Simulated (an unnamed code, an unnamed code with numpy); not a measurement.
**Ac2O3: doping and the phonons**

Aim: how do added electrons or holes change the phonons of Ac2O3?

Program: the unnamed code. Level of theory: DFT PBEsol, scalar-relativistic, plane waves, PAW. Results are calculated unless marked as measured.

Report form: the programs' logs are mostly left out.

The database entry behind the starting cell is an old determination (1949), so it need not match the best structure at ambient conditions.

## Step 1: Starting point

Symmetry: P-3m1, No. 164, trigonal system. The conventional cell has a = 4.080 Å, b = 4.080 Å, c = 6.300 Å, α = 90.00°, β = 90.00°, γ = 120.00°. Nearest to Ac lie 7 O at 2.49 to 2.78 Å. Nearest to O lie 6 Ac at 2.78 Å. Nearest to O lie 4 Ac at 2.49 to 2.50 Å. Farther neighbours and most contacts between anions are not listed.

## Step 2: The cell as tabulated

The cell keeps its given size, so that the results do not carry the functional's error in volume. The ions relax in it.

File input.yaml:

```yaml
crystal:
  lattice:
    - [4.08, 0.0, 0.0]
    - [-2.04, 3.533384, 0.0]
    - [0.0, 0.0, 6.3]
  atoms:
    - { symbol: Ac, position: [0.333333, 0.666667, 0.235] }
    - { symbol: Ac, position: [0.666667, 0.333333, 0.765] }
    - { symbol: O, position: [0.0, 0.0, 0.0] }
    - { symbol: O, position: [0.333333, 0.666667, 0.63] }
    - { symbol: O, position: [0.666667, 0.333333, 0.37] }
kpoints:
  mp_grid: { grid: [6, 6, 4] }
hamiltonian:
  xc: pbesol
scf:
  occupations: { method: gaussian, width: 0.02 }
output:
  forces: true
  stress: true
  eigenvalues: true
  populations: true
relax:
  adjacent_minimum: "off"
  f_tol: 0.001
  max_steps: 60
```

Command:

```console
$ dft run input.yaml --threads 4 --pin off --max-ram 9216MiB --backend cpu --events-out ev --progress --plain --runs-dir out
```

The job ended after 20 s (4 threads of Arm Neoverse V1, shared host; peak memory 0.66 GiB; 77 s of CPU time).

The steps of the relaxation:

| step | energy less that of the first step (eV) | largest force component (eV/Å) |
| --- | --- | --- |
| 1 | 0.0000 | 1.7420 |
| 2 | 0.1787 | 2.8903 |
| 3 | -0.1938 | 0.1648 |
| 4 | -0.1962 | 0.1338 |
| 5 | -0.1997 | 0.0080 |
| 6 | -0.1997 | 0.0005 |
| 7 | -0.1997 | 0.0005 |

Relaxation step 2 was tried and not accepted.

Forces are held to the 12 operations that the run works with; a distortion that breaks them can't arise in this run.

The atoms that moved most (Å):

| atom | dx | dy | dz | length |
| --- | --- | --- | --- | --- |
| O4 | 0.000 | 0.000 | 0.086 | 0.086 |
| O5 | 0.000 | 0.000 | -0.086 | 0.086 |
| Ac1 | 0.000 | 0.000 | 0.069 | 0.069 |
| Ac2 | 0.000 | 0.000 | -0.069 | 0.069 |

Final coordinates:

```xyz
5
Lattice="4.0800 0.0000 0.0000 -2.0400 3.5334 0.0000 0.0000 0.0000 6.3000" Properties=species:S:1:pos:R:3 pbc="T T T"
Ac    0.0000    2.3556    1.5495
Ac    2.0400    1.1778    4.7505
O     0.0000    0.0000    0.0000
O     0.0000    2.3556    4.0549
O     2.0400    1.1778    2.2451
```

Numbers from this step:

* free energy: -33408.4588 eV
* pressure: -1.979 GPa
* energy per atom: -6681.6918 eV
* volume per atom: 18.16 Å³/atom
* VBM k: 0, -0.5, -0.5
* CBM k: 0, 0, 0
* gap on the ground-state mesh: 3.449 eV
* direct gap on the ground-state mesh: 3.708 eV

The relaxation ends 40 meV an atom lower, with a largest force component of 5.1e-4 eV/Å.

## Step 3: Ground state, charge -0.2 e/cell

A self-consistent run at this geometry gives its density, potential and energy.

File input.yaml:

```yaml
crystal:
  lattice:
    - [4.0800002036, 0.0, 0.0]
    - [-2.0400001018, 3.5333838237, 0.0]
    - [0.0, 0.0, 6.3]
  atoms:
    - { symbol: Ac, position: [0.3333333333, 0.6666666667, 0.2459560905] }
    - { symbol: Ac, position: [0.6666666667, 0.3333333333, 0.7540439095] }
    - { symbol: O, position: [0.0, 0.0, 0.0] }
    - { symbol: O, position: [0.3333333333, 0.6666666667, 0.6436315944] }
    - { symbol: O, position: [0.6666666667, 0.3333333333, 0.3563684056] }
total_charge: -0.2
kpoints:
  mp_grid: { grid: [9, 9, 6] }
hamiltonian:
  xc: pbesol
scf:
  occupations: { method: fermi_dirac, width: 0.026 }
  n_extra_bands: 11
output:
  forces: true
  stress: true
  eigenvalues: true
  populations: true
```

Elapsed: 12 s, on 4 threads; peak memory 0.77 GiB; 46 s of CPU time.

This step gave:

* free energy: -33405.3341 eV
* energy at zero smearing: -33405.3320 eV
* smearing term TS: 0.004272 eV
* energy per atom: -6681.0664 eV

Force by atom:

| atom | x (eV/Å) | y (eV/Å) | z (eV/Å) | size |
| --- | --- | --- | --- | --- |
| Ac1 | 0.0000 | 0.0000 | 0.0985 | 0.0985 |
| Ac2 | 0.0000 | 0.0000 | -0.0985 | 0.0985 |
| O3 | 0.0000 | 0.0000 | 0.0000 | 0.0000 |
| O4 | 0.0000 | 0.0000 | 0.0191 | 0.0191 |
| O5 | 0.0000 | 0.0000 | -0.0191 | 0.0191 |

## Step 4: Phonons, charge -0.2 e/cell

The force constants come from the linear response of the density to a displacement.

input.yaml: that of step 3 with these lines changed.

```diff
@@ -20,5 +20,4 @@
 output:
-  forces: true
-  stress: true
   eigenvalues: true
-  populations: true
+phonons:
+  method: dfpt
```

The job ended after 3.5 min (4 threads; peak memory 2.9 GiB; 13 min of CPU time).

Numbers from this step:

* point group: -3m

## Step 5: Self-consistent run, charge -0.05 e/cell

input.yaml: that of step 4 with these lines changed.

```diff
@@ -11,3 +11,3 @@
     - { symbol: O, position: [0.6666666667, 0.3333333333, 0.3563684056] }
-total_charge: -0.2
+total_charge: -0.05
 kpoints:
@@ -20,4 +20,5 @@
 output:
+  forces: true
+  stress: true
   eigenvalues: true
-phonons:
-  method: dfpt
+  populations: true
```

It took 12 s on 4 threads; peak memory 0.78 GiB; 45 s of CPU time.

## Step 6: Phonons, charge -0.05 e/cell

input.yaml: that of step 5 with these lines changed.

```diff
@@ -20,5 +20,4 @@
 output:
-  forces: true
-  stress: true
   eigenvalues: true
-  populations: true
+phonons:
+  method: dfpt
```

It took 3.4 min on 4 threads; peak memory 2.9 GiB.

## Step 7: Ground state, charge 0 e/cell

input.yaml: that of step 6 with these lines changed.

```diff
@@ -11,3 +11,2 @@
     - { symbol: O, position: [0.6666666667, 0.3333333333, 0.3563684056] }
-total_charge: -0.05
 kpoints:
@@ -20,4 +19,5 @@
 output:
+  forces: true
+  stress: true
   eigenvalues: true
-phonons:
-  method: dfpt
+  populations: true
```

Wall time 11 s (4 threads); peak memory 0.76 GiB; 42 s of CPU time.

At this level the gap is 3.46 eV on the k-mesh of the self-consistent run, which can miss the band edges.

## Step 8: Phonons, charge 0 e/cell

input.yaml: that of step 7 with these lines changed.

```diff
@@ -19,5 +19,4 @@
 output:
-  forces: true
-  stress: true
   eigenvalues: true
-  populations: true
+phonons:
+  method: dfpt
```

It took 3.2 min on 4 threads; peak memory 2.8 GiB.

## Step 9: Ground state, charge 0.05 e/cell

input.yaml: that of step 8 with these lines changed.

```diff
@@ -11,2 +11,3 @@
     - { symbol: O, position: [0.6666666667, 0.3333333333, 0.3563684056] }
+total_charge: 0.05
 kpoints:
@@ -19,4 +20,5 @@
 output:
+  forces: true
+  stress: true
   eigenvalues: true
-phonons:
-  method: dfpt
+  populations: true
```

Wall time 11 s (4 threads); peak memory 0.77 GiB; 43 s of CPU time.

## Step 10: Phonons, charge 0.05 e/cell

input.yaml: that of step 9 with these lines changed.

```diff
@@ -20,5 +20,4 @@
 output:
-  forces: true
-  stress: true
   eigenvalues: true
-  populations: true
+phonons:
+  method: dfpt
```

Run time: 3.4 min. Hardware: 4 threads; peak memory 2.8 GiB; 13 min of CPU time.

## Step 11: Self-consistent run, charge 0.2 e/cell

input.yaml: that of step 10 with these lines changed.

```diff
@@ -11,3 +11,3 @@
     - { symbol: O, position: [0.6666666667, 0.3333333333, 0.3563684056] }
-total_charge: 0.05
+total_charge: 0.2
 kpoints:
@@ -20,4 +20,5 @@
 output:
+  forces: true
+  stress: true
   eigenvalues: true
-phonons:
-  method: dfpt
+  populations: true
```

The job ended after 12 s (4 threads; peak memory 0.77 GiB).

## Step 12: Phonons, charge 0.2 e/cell

input.yaml: that of step 11 with these lines changed.

```diff
@@ -20,5 +20,4 @@
 output:
-  forces: true
-  stress: true
   eigenvalues: true
-  populations: true
+phonons:
+  method: dfpt
```

It took 3.5 min on 4 threads; peak memory 2.8 GiB; 13 min of CPU time.

## Step 13: The series

This step: DFT PBEsol, scalar-relativistic, plane waves, PAW (unnamed code with numpy post-processing).

At the cell of the ground state; adiabatic phonons, no LO-TO term. Series, by row:

| cell charge x on a uniform background (positive: holes) (e/cell) | carriers (cm^-3) | pressure change (GPa) | gap between the band sets (eV) | Fermi level - valence top (eV) | largest force component (eV/Å) | highest Γ mode (cm⁻¹) | lowest optical Γ mode (cm⁻¹) | lowest mode off Γ (cm⁻¹) |
| --- | --- | --- | --- | --- | --- | --- | --- | --- |
| -0.2 | 2.20e21 | -1.819 | 3.371 | 3.889 | 0.0985 | 391.3 | 77.2 | - |
| -0.05 | 5.51e20 | -0.426 | 3.431 | 3.822 | 0.0174 | 405.4 | 77.6 | - |
| 0 | 0 | 0 | 3.455 | - | 7.00e-4 | 410.5 | 78 | - |
| 0.05 | 5.51e20 | 0.506 | 3.483 | 0.0075 | 0.0165 | 404 | 77.5 | - |
| 0.2 | 2.20e21 | 2.039 | 3.572 | -0.0735 | 0.0354 | 384.9 | 76.4 | - |

The frequency by cell charge x on a uniform background (positive: holes):

| cell charge x on a uniform background (positive: holes) (e/cell) | highest Γ mode (cm⁻¹) | lowest optical Γ mode (cm⁻¹) |
| --- | --- | --- |
| -0.200 | 391 | 77.2 |
| -0.050 | 405 | 77.6 |
| 0.000 | 410 | 78 |
| 0.050 | 404 | 77.5 |
| 0.200 | 385 | 76.4 |

## Step 14: Outcome

| Item | Value |
| --- | --- |
| cell charge x on a uniform background (positive: holes) (e/cell), first and last | -0.2 and 0.2 |
| pressure change (GPa), first and last | -1.819 and 2.039 |
| gap between the band sets (eV), first and last | 3.371 and 3.572 |
| Fermi level - valence top (eV), first and last | 3.889 and -0.0735 |
| largest force component (eV/Å), first and last | 0.0985 and 0.0354 |
| highest Γ mode (cm⁻¹), first and last | 391.3 and 384.9 |
| lowest optical Γ mode (cm⁻¹), first and last | 77.2 and 76.4 |

In words: With electrons at 2.2e21 cm⁻³ the highest zone-centre frequency falls by 4.7 %. With holes at 2.2e21 cm⁻³ the highest zone-centre frequency falls by 6.2 %. The highest zone-centre frequency goes from 410 to 385 cm⁻¹ at the last point. Frequencies are ranked by size, not followed by pattern, so where modes cross a single mode can soften far more than these figures show. In the members of the series only the zone centre was solved for the phonons. The ions stay at the places of the neutral crystal. The added charge is neutralised by a uniform background, so no dopant atoms are present, and the pressure of such a cell depends on that convention. Spin–orbit coupling is left out, which can shift and split bands of the heavier elements.

[Launcher and loader lines and one remark on files are left out of these logs.]

[Logs are printed without paths, hosts, clocks, repeated set-up lines and the standing remarks that a program may print on its own settings, such as how far it seeks lower states.]

[Hosts, paths, dates, database ids (printed as entryN), source tags and the programs' standing remarks are cut or masked in the printed files.]
